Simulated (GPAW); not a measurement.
# N K-edge XANES of Li2HN (R3m)

Aim: the near-edge shape at the N K edge of Li2HN (R3m), and what the core hole does to it.

Calculated with GPAW 26.7.0; X-ray absorption from dipole matrix elements to empty bands, plane-wave PAW LDA.

### Step 1. The starting structure

It takes space group R3m (No. 160, trigonal). The conventional cell has a = 3.603 Å, b = 3.603 Å, c = 9.097 Å, α = 90.00°, β = 90.00°, γ = 120.00°. Nearest to N lie 1 H at 1.03 Å and 7 Li at 2.07 to 2.29 Å. Nearest to Li lie 4 N at 2.07 to 2.29 Å and 3 H at 2.08 Å. Nearest to Li lie 1 H at 1.76 Å and 3 N at 2.09 Å. Nearest to H lie 1 N at 1.03 Å and 4 Li at 1.76 to 2.08 Å. Farther neighbours and most contacts between anions are not listed.

Structure file:

```
N Li H
1.0
     1.80155    1.04013    3.03234
    -1.80155    1.04013    3.03234
     0.00000   -2.08025    3.03234
N Li H
1 2 1
Cartesian
  0.0000 0.0000 0.2272
  0.0000 0.0000 2.2993
  0.0000 0.0000 6.5298
  0.0000 0.0000 8.2918
```

### Step 2. The field without a hole

A plain self-consistent run shows whether there is a gap, which decides the set-up of the core-hole run.

File scf.py:

```python
import numpy as np
from ase import Atoms
from ase.parallel import parprint, paropen
from gpaw import GPAW, PW, FermiDirac, Mixer, MixerDif, setup_paths
from gpaw.test import gen
setup_paths.insert(0, '.')
gen('N', name='nch1s', xcname='LDA', corehole=(1, 0, 0), write_xml=True)
from gpaw.mpi import world
world.barrier()

atoms = Atoms('NLi2H',
    cell=[[1.80155085, 1.04012587, 3.03234123],
     [-1.80155085, 1.04012587, 3.03234123],
     [0, -2.08025174, 3.03234123]],
    scaled_positions=[[0.024974, 0.024974, 0.024974],
     [0.252754, 0.252754, 0.252754],
     [0.71779, 0.71779, 0.71779],
     [0.911483, 0.911483, 0.911483]],
    pbc=True)
atoms.calc = calc = GPAW(legacy_gpaw=True, mode=PW(500, force_complex_dtype=True), xc='LDA', setups={0: 'nch1s'},
    kpts={'size': (8, 8, 8), 'gamma': True}, occupations=FermiDirac(0.05),
    charge=0, mixer=Mixer(0.1, 5, 50), maxiter=150,
    convergence={'density': 0.0001, 'eigenstates': 1e-6}, txt='scf.txt')
energy = atoms.get_potential_energy() + calc.get_reference_energy()
ef = calc.get_fermi_level()
out = dict(energy=energy, fermi=ef, forces=atoms.get_forces().tolist())
parprint(f'all-electron energy {energy:.4f} eV, Fermi level {ef:.4f} eV')
ev = np.array([[calc.get_eigenvalues(k, s) for k in range(len(calc.get_ibz_k_points()))] for s in range(calc.get_number_of_spins())])
out['homo'], out['lumo'], out['counts'] = ev[ev < ef].max(), ev[ev > ef].min(), sorted(set((ev < ef).sum((0, 2)).tolist()))
out['filled'] = (ev[:, 0] < ef).sum(1).tolist()
import json
with paropen('out.json', 'w') as f:
    json.dump(out, f)
```

On the command line:

```sh
$ OMP_NUM_THREADS=1 mpirun -n 4 gpaw python scf.py
```

Numbers of over 12 decimals in the logs are rounded to 6 here.

The log of the run:

```text
Input parameters:
  convergence: {density: 0.0001,
                eigenstates: 1e-06}
  kpts: {gamma: True,
         size: (8, 8, 8)}
  maxiter: 150
  mixer: {backend: pulay,
          beta: 0.1,
          method: separate,
          nmaxold: 5,
          weight: 50}
  mode: {ecut: 500.0,
         force_complex_dtype: True,
         name: pw}
  occupations: {fixmagmom: False,
                name: fermi-dirac,
                width: 0.05}
  setups: {0: nch1s}

Initialize ...

[... PAW data sets ...]

Reference energy: -1882.220993  # eV

Spin-paired calculation

[... convergence settings ...]
Symmetries present (total): 2
  [... symmetry matrices ...]

512 k-points: 8 x 8 x 8 Monkhorst-Pack grid + [1/16,1/16,1/16]
150 k-points in the irreducible part of the Brillouin zone
       k-points in crystal coordinates                weights
   0:     0.00000000    0.00000000    0.00000000          1/512
   1:     0.00000000    0.00000000    0.12500000          2/512
   2:     0.00000000    0.00000000    0.25000000          2/512
   3:     0.00000000    0.00000000    0.37500000          2/512
   4:     0.00000000    0.00000000    0.50000000          1/512
   5:     0.12500000   -0.12500000    0.00000000          2/512
   6:     0.12500000   -0.12500000    0.12500000          4/512
   7:     0.12500000   -0.12500000    0.25000000          4/512
   8:     0.12500000   -0.12500000    0.37500000          4/512
   9:     0.12500000   -0.12500000    0.50000000          2/512
          ...
 149:     0.50000000    0.50000000    0.50000000          1/512

Wave functions: Plane wave expansion
  Cutoff energy: 500.000 eV
  Number of coefficients (min, max): 858, 887
  Pulay-stress correction: 0.000000 eV/Ang^3 (de/decut=0.000000)
  Using FFTW library
  Wavefunction extrapolation:
    Improved wavefunction reuse through dual PAW basis

Occupation numbers: Fermi-Dirac:
  width: 0.0500  # eV

Eigensolver
   Davidson(niter=2)

Densities:
  Coarse grid: 20*20*20 grid
  Fine grid: 40*40*40 grid
  Total Charge: 0.000000

Density mixing:
  Method: separate
  Backend: pulay
  Linear mixing parameter: 0.1
  old densities: 5
  Width of damping distribution: 1.1
  Damping of long wavelength oscillations: 50

[... Hamiltonian set-up ...]
Number of atoms: 4
Number of atomic orbitals: 13
Number of bands in calculation: 9
Number of valence electrons: 8
Bands to converge: occupied

... initialized

Initializing position-dependent things.

Density initialized from atomic densities
Creating initial wave functions:
  9 bands from LCAO basis set

       H

       Li

       Li

       N

Atomic positions and initial magnetic moments

Positions:
   0 N      0.000000    0.000000    0.227189    ( 0.0000,  0.0000,  0.0000)
   1 Li    -0.000000    0.000000    2.299309    ( 0.0000,  0.0000,  0.0000)
   2 Li    -0.000000   -0.000000    6.529753    ( 0.0000,  0.0000,  0.0000)
   3 H     -0.000000    0.000000    8.291782    ( 0.0000,  0.0000,  0.0000)

Unit cell:
           periodic     x           y           z      points  spacing
  1. axis:    yes    1.801551    1.040126    3.032341    20     0.1476
  2. axis:    yes   -1.801551    1.040126    3.032341    20     0.1476
  3. axis:    yes    0.000000   -2.080252    3.032341    20     0.1476

  Lengths:   3.677301   3.677301   3.677301
  Angles:   58.669492  58.669492  58.669492

Effective grid spacing dv^(1/3) = 0.1621

iter:   1   -19.292318
iter:   2   -18.669567   -1.51  -0.63
iter:   3   -18.082019   -1.22  -0.73
iter:   4   -18.006580   -2.71  -1.03
iter:   5   -17.995591   -2.84  -1.39
iter:   6   -17.995732   -3.24  -2.22
iter:   7   -17.994329c  -3.59  -2.14
iter:   8   -17.994420c  -5.07  -2.82
iter:   9   -17.994271c  -4.53  -2.72
iter:  10   -17.994263c  -6.14c -3.30
iter:  11   -17.994262c  -7.42c -4.07c

Converged after 11 iterations.

Dipole moment: (0.000000, 0.000000, -4.578972) |e|*Ang

Energy contributions relative to reference atoms: (reference = -1882.220993)

Kinetic:        +13.754839
Potential:      -11.986300
External:        +0.000000
XC:             -19.682619
Entropy (-ST):   -0.000000
Local:           -0.080183
SIC:             +0.000000
--------------------------
Free energy:    -17.994262
Extrapolated:   -17.994262

Showing only first 2 kpts
 Kpt  Band  Eigenvalues  Occupancy
  0     2      1.49963    2.00000
  0     3      1.49963    2.00000
  0     4      3.88903    0.00000
  0     5      8.14541    0.00000

  1     2      0.95882    2.00000
  1     3      1.40266    2.00000
  1     4      4.33349    0.00000
  1     5      8.18885    0.00000

Fermi level: 2.52116

Gap: 2.389 eV
Transition (v -> c):
  (s=0, k=0, n=3, [0.00, 0.00, 0.00]) -> (s=0, k=0, n=4, [0.00, 0.00, 0.00])
No difference between direct/indirect transitions

Forces in eV/Ang:
  0 N     0.00000   -0.00000    0.19253
  1 Li    0.00000    0.00000   -0.00573
  2 Li    0.00000   -0.00000   -0.07814
  3 H     0.00000    0.00000   -0.11261
Scalar-relativistic atomic LDA calculation for N (Nitrogen, Z=7)
Core hole in 1s state (1s occupation: 2.0)
300 radial gridpoints.
|------------------------------------------------|
|------------------------------------------------|
[... the atom generator's iteration count ...]

Energy contributions:
-------------------------
Kinetic:      +53.816217
XC:            -6.142385
Potential:   -101.727472
-------------------------
Total:        -54.053639

state      eigenvalue         ekin         rmax
-----------------------------------------------
1s^2.0 :   -14.019608    21.782698        0.149
2s^2.0 :    -0.676924     2.368146        1.016
2p^3.0 :    -0.265967     1.838177        0.965
-----------------------------------------------
(units: Bohr and Hartree)

Generating PAW setup
Kinetic energy of the core from tauc = 43.592016
Cutoffs:
rc(s)=1.140
rc(p)=1.000
rc(d)=1.090
rc(vbar)=1.120
rc(comp)=1.090
rc(nct)=1.140

Kinetic energy of the core states: 43.565395
Charge: 0.0
Core electrons: 2.0
Valence electrons: 5.0
Pseudo-core charge: 0.013034
Shape function alpha=8.417
Pseudo-electron charge 5.012684
state    eigenvalue         norm
--------------------------------
2s(2) :    -0.676924     1.071713
*s    :     0.323076
2p(3) :    -0.265967     0.952074
*p    :     0.734033
*d    :     0.000000
--------------------------------

Diagonalizing with gridspacing h=0.050

state   all-electron     PAW
-------------------------------
2s:      -0.676924    -0.677975
2p:      -0.265967    -0.268121
*d:                    0.048644
*f:                    0.076426
-------------------------------
all-electron energy -1900.2153 eV, Fermi level 2.5212 eV
```

Run time: 8.9 s. Hardware: 4 MPI ranks of Intel Xeon Platinum 8488C (Sapphire Rapids), shared host; peak memory 0.17 GiB.

The mesh shows a gap of 2.39 eV, so the hole is first treated in a charged cell, without the excited electron.

### Step 3. Spectrum without a core hole, N atom 1

This cheap baseline ignores the attraction of the hole: it shows the absorber's empty states as they are in the ground state. The data set with a hole of occupation 0 only carries the core orbital.

The absorber has 1 H at 1.03 Å, 1 Li at 2.07 Å, 3 Li at 2.09 Å and 3 Li at 2.29 Å (distorted cubic, site symmetry 3m).

File xas.py:

```python
import numpy as np
from ase import Atoms
from ase.parallel import parprint, paropen
from gpaw import GPAW, PW, FermiDirac, Mixer, MixerDif, setup_paths
from gpaw.test import gen
setup_paths.insert(0, '.')
gen('N', name='nch1s', xcname='LDA', corehole=(1, 0, 0), write_xml=True)
from gpaw.mpi import world
world.barrier()

atoms = Atoms('NLi2H',
    cell=[[1.80155085, 1.04012587, 3.03234123],
     [-1.80155085, 1.04012587, 3.03234123],
     [0, -2.08025174, 3.03234123]],
    scaled_positions=[[0.024974, 0.024974, 0.024974],
     [0.252754, 0.252754, 0.252754],
     [0.71779, 0.71779, 0.71779],
     [0.911483, 0.911483, 0.911483]],
    pbc=True)
atoms.calc = calc = GPAW(legacy_gpaw=True, mode=PW(500, force_complex_dtype=True), xc='LDA', setups={0: 'nch1s'},
    kpts={'size': (8, 8, 8), 'gamma': True}, occupations=FermiDirac(0.02),
    charge=0, mixer=Mixer(0.1, 5, 50), maxiter=150,
    convergence={'density': 0.0001, 'eigenstates': 1e-6}, txt='scf.txt')
energy = atoms.get_potential_energy() + calc.get_reference_energy()
ef = calc.get_fermi_level()
out = dict(energy=energy, fermi=ef, forces=atoms.get_forces().tolist())
parprint(f'all-electron energy {energy:.4f} eV, Fermi level {ef:.4f} eV')
ev = np.array([[calc.get_eigenvalues(k, s) for k in range(len(calc.get_ibz_k_points()))] for s in range(calc.get_number_of_spins())])
out['homo'], out['lumo'], out['counts'] = ev[ev < ef].max(), ev[ev > ef].min(), sorted(set((ev < ef).sum((0, 2)).tolist()))
out['filled'] = (ev[:, 0] < ef).sum(1).tolist()

from ase.units import Ha
from gpaw.xas import dipole_matrix_elements
nb = int(calc.get_number_of_electrons() / 2) + 24
top = nb
nscf = calc.fixed_density(kpts={'size': (8, 8, 8), 'gamma': True},
    convergence={'eigenstates': 1.0}, txt='nscf.txt')
nscf.diagonalize_full_hamiltonian(nbands=nb)
cell = atoms.cell.array
ops = [cell.T @ U.T @ np.linalg.inv(cell.T) for U in nscf.wfs.kd.symmetry.op_scc]
filled = [4]  # bands filled in the ground state, by spin
E = np.arange(-25, 34, 0.1)
fwhm = np.interp(E, [4, 25], [0.9, 3.5])
Y, X, zero, highest = 0, 0, 1e9, 1e9
for spin in range(nscf.get_number_of_spins()):
    wfs = nscf.wfs
    mine = wfs.bd.get_slice()  # this rank's bands
    A = dipole_matrix_elements(wfs.setups[0])
    eps = np.zeros((wfs.kd.nibzkpts, nb))
    d = np.zeros((3, A.shape[1], wfs.kd.nibzkpts, nb), complex)
    for kpt in wfs.kpt_u:
        if kpt.s == spin and 0 in kpt.P_ani:
            eps[kpt.k, mine] = kpt.eps_n * Ha
            d[:, :, kpt.k, mine] = (kpt.weight * wfs.nspins / 2) ** 0.5 * np.inner(A, kpt.P_ani[0])
    world.sum(eps)
    world.sum(d)
    T = np.einsum('amkn,bmkn->abkn', d, d.conj()).real
    T = sum(np.einsum('ai,ijkn,bj->abkn', R, T, R) for R in ops) / len(ops)
    empty = np.ones_like(eps, bool) & (np.arange(nb) >= filled[spin])
    zero, highest = min(zero, eps[empty].min()), min(highest, eps[:, top - 1].min())
    lines = [(eps, T, empty)] if spin == 0 else lines + [(eps, T, empty)]
for eps, T, empty in lines:
    f = np.einsum('aakn->akn', T).reshape(3, -1)
    x = eps.ravel() - zero
    w = np.interp(x, E, fwhm) / 2.35482
    g = np.exp(-0.5 * ((E[:, None] - x) / w) ** 2) / (w * (2 * np.pi) ** 0.5)
    Y = Y + (f * empty.ravel()) @ g.T
    X = X + (f * ~empty.ravel()) @ g.T
out.update(E=E.round(2).tolist(), xas=Y.tolist(), xes=X.tolist(), zero=zero, valid=highest - zero, nk=len(eps), nb=nb)
for i in range(0, len(E), 10):
    parprint(f'{E[i]:7.2f}', *(f'{v:10.3e}' for v in Y[:, i]))
import json
with paropen('out.json', 'w') as f:
    json.dump(out, f)
```

On the command line:

```sh
$ OMP_NUM_THREADS=1 mpirun -n 4 gpaw python xas.py
```

The log of the run:

```text
Input parameters:
  convergence: {density: 0.0001,
                eigenstates: 1e-06}
  kpts: {gamma: True,
         size: (8, 8, 8)}
  maxiter: 150
  mixer: {backend: pulay,
          beta: 0.1,
          method: separate,
          nmaxold: 5,
          weight: 50}
  mode: {ecut: 500.0,
         force_complex_dtype: True,
         name: pw}
  occupations: {fixmagmom: False,
                name: fermi-dirac,
[...]
*p    :     0.734033
*d    :     0.000000
--------------------------------

Diagonalizing with gridspacing h=0.050

state   all-electron     PAW
-------------------------------
2s:      -0.676924    -0.677975
2p:      -0.265967    -0.268121
*d:                    0.048644
*f:                    0.076426
-------------------------------
all-electron energy -1900.2153 eV, Fermi level 1.9146 eV
[...]
32.00  8.843e-05  8.843e-05  6.974e-05
  33.00  8.907e-05  8.907e-05  7.844e-05
[key lines of the parts left out:]
Converged after 11 iterations.
Dipole moment: (0.000000, 0.000000, -4.578972) |e|*Ang
Free energy:    -17.994262
Fermi level: 1.91463
```

The job ended after 45 s (4 MPI ranks; peak memory 0.28 GiB; 3 min of CPU time).

The N K spectrum, N atom 1, no core hole (energy from the lowest empty level; intensity scaled to a mean of 1 over the first 20 eV; polarised curves are means over the symmetry-equivalent atoms):

```
E (eV)  isotropic  ε ⊥ c  ε ∥ c
  -2.0       0.00   0.00   0.00
  -1.4       0.00   0.00   0.00
  -0.8       0.00   0.00   0.00
  -0.2       0.01   0.01   0.02
   0.4       0.14   0.10   0.22
   1.0       0.54   0.36   0.90
   1.6       1.08   0.63   1.98
   2.2       1.32   0.57   2.82
   2.8       0.64   0.23   1.45
   3.4       0.54   0.58   0.47
   4.0       1.26   1.34   1.10
   4.6       1.43   1.20   1.90
   5.2       1.22   0.84   1.97
   5.8       1.14   1.13   1.18
   6.4       1.71   1.99   1.14
   7.0       2.11   2.56   1.20
   7.6       2.04   2.52   1.09
   8.2       1.58   1.96   0.84
   8.8       1.17   1.43   0.64
   9.4       0.79   0.93   0.50
  10.0       0.48   0.51   0.42
  10.6       0.41   0.41   0.41
  11.2       0.48   0.51   0.42
  11.8       0.53   0.60   0.41
  12.4       0.55   0.61   0.43
  13.0       0.62   0.65   0.56
  13.6       0.78   0.75   0.84
  14.2       0.97   0.85   1.23
  14.8       1.15   0.89   1.66
  15.4       1.27   0.90   2.01
  16.0       1.32   0.92   2.13
  16.6       1.30   0.98   1.93
  17.2       1.18   1.01   1.51
  17.8       1.00   0.96   1.09
  18.4       0.85   0.85   0.85
  19.0       0.77   0.74   0.83
  19.6       0.74   0.66   0.89
  20.2       0.72   0.61   0.93
  20.8       0.68   0.57   0.91
  21.4       0.64   0.53   0.84
  22.0       0.60   0.51   0.78
  22.6       0.58   0.51   0.73
  23.2       0.57   0.51   0.68
  23.8       0.56   0.52   0.63
  24.4       0.54   0.52   0.57
  25.0       0.52   0.52   0.52
  25.6       0.50   0.51   0.48
  26.2       0.49   0.50   0.45
  26.8       0.47   0.49   0.44
  27.4       0.47   0.49   0.43
  28.0       0.46   0.48   0.42
  28.6       0.46   0.48   0.41
  29.2       0.45   0.48   0.41
  29.8       0.46   0.48   0.40
  30.4       0.46   0.49   0.39
  31.0       0.47   0.50   0.39
  31.6       0.47   0.51   0.40
```

Main maxima below 24 eV (height): 2.1 eV (1.35), 4.5 eV (1.43), 7.2 eV (2.14) and 16.1 eV (1.33). A K edge sees empty p states on the absorber.

The same matrix elements for filled bands give the N K emission of N atom 1 (ground-state approximation; energy from the lowest empty level, largest value 1):

```
E (eV)  emission
-24.00      0.00
-23.25      0.00
-22.50      0.00
-21.75      0.00
-21.00      0.00
-20.25      0.00
-19.50      0.00
-18.75      0.00
-18.00      0.00
-17.25      0.00
-16.50      0.04
-15.75      0.04
-15.00      0.00
-14.25      0.00
-13.50      0.00
-12.75      0.00
-12.00      0.00
-11.25      0.00
-10.50      0.00
 -9.75      0.00
 -9.00      0.00
 -8.25      0.04
 -7.50      0.22
 -6.75      0.41
 -6.00      0.19
 -5.25      0.09
 -4.50      0.51
 -3.75      0.89
 -3.00      0.86
 -2.25      0.18
 -1.50      0.00
 -0.75      0.00
  0.00      0.00
  0.75      0.00
  1.50      0.00
  2.25      0.00
  3.00      0.00
```

Emission maxima: -16.2 eV (0.07), -6.8 eV (0.42) and -3.4 eV (1.00).

### Step 4. Supercell without a hole, the energy reference

The photon energy needs a difference of total energies, so the cell and mesh of the coming hole run are first run without a hole.

Changes to scf.py since step 2:

```diff
@@ -10,13 +10,25 @@
 
-atoms = Atoms('NLi2H',
-    cell=[[1.80155085, 1.04012587, 3.03234123],
-     [-1.80155085, 1.04012587, 3.03234123],
-     [0, -2.08025174, 3.03234123]],
-    scaled_positions=[[0.024974, 0.024974, 0.024974],
-     [0.252754, 0.252754, 0.252754],
-     [0.71779, 0.71779, 0.71779],
-     [0.911483, 0.911483, 0.911483]],
+atoms = Atoms('N4Li8H4',
+    cell=[[3.60310171, -2.08025174, 3.03234123],
+     [-3.60310171, -2.08025174, 3.03234123],
+     [0, -4.16050348, -3.03234123]],
+    scaled_positions=[[0.024974, 0.024974, 0.975026],
+     [0.524974, 0.524974, 0.975026],
+     [0.024974, 0.524974, 0.475026],
+     [0.524974, 0.024974, 0.475026],
+     [0.252754, 0.252754, 0.747246],
+     [0.752754, 0.752754, 0.747246],
+     [0.252754, 0.752754, 0.247246],
+     [0.752754, 0.252754, 0.247246],
+     [0.71779, 0.71779, 0.28221],
+     [0.21779, 0.21779, 0.28221],
+     [0.71779, 0.21779, 0.78221],
+     [0.21779, 0.71779, 0.78221],
+     [0.911483, 0.911483, 0.088517],
+     [0.411483, 0.411483, 0.088517],
+     [0.911483, 0.411483, 0.588517],
+     [0.411483, 0.911483, 0.588517]],
     pbc=True)
 atoms.calc = calc = GPAW(legacy_gpaw=True, mode=PW(500, force_complex_dtype=True), xc='LDA', setups={0: 'nch1s'},
-    kpts={'size': (8, 8, 8), 'gamma': True}, occupations=FermiDirac(0.05),
+    kpts={'size': (4, 4, 4), 'gamma': True}, occupations=FermiDirac(0.02),
     charge=0, mixer=Mixer(0.1, 5, 50), maxiter=150,
```

On the command line:

```sh
$ OMP_NUM_THREADS=1 mpirun -n 4 gpaw python scf.py
```

The log of the run:

```text
Input parameters:
  convergence: {density: 0.0001,
                eigenstates: 1e-06}
  kpts: {gamma: True,
         size: (4, 4, 4)}
  maxiter: 150
  mixer: {backend: pulay,
          beta: 0.1,
          method: separate,
          nmaxold: 5,
          weight: 50}
  mode: {ecut: 500.0,
         force_complex_dtype: True,
         name: pw}
  occupations: {fixmagmom: False,
                name: fermi-dirac,
[...]
--------------------------------
2s(2) :    -0.676924     1.071713
*s    :     0.323076
2p(3) :    -0.265967     0.952074
*p    :     0.734033
*d    :     0.000000
--------------------------------

Diagonalizing with gridspacing h=0.050

state   all-electron     PAW
-------------------------------
2s:      -0.676924    -0.677975
2p:      -0.265967    -0.268121
*d:                    0.048644
*f:                    0.076426
-------------------------------
all-electron energy -7600.8686 eV, Fermi level 1.9501 eV
[key lines of the parts left out:]
Converged after 14 iterations.
Dipole moment: (-0.000000, 0.000000, -18.333790) |e|*Ang
Free energy:    -71.984621
Fermi level: 1.95006
```

It took 13 s on 4 MPI ranks; peak memory 0.25 GiB.

Reference energy: -7600.869 eV with the cores included.

[end of part 1 of 2]

[Banner, clock and machine lines of the logs are left out without a mark of their own.]

[Logs are printed without paths, hosts, clocks, repeated set-up lines and the standing remarks that a program may print on its own settings, such as how far it seeks lower states.]

[Hosts, paths, dates, database ids (printed as entryN), source tags and the programs' standing remarks are cut or masked in the printed files.]

[Lists of maxima count a maximum above −3 eV only where it reaches 4 % of the highest in the window and stands out from its surroundings by 2 % of it (1.5 % where it reaches 55 %); shoulders and weaker maxima are passed over, and of the rest the first, up to two pre-edge ones and the few strongest are named.]
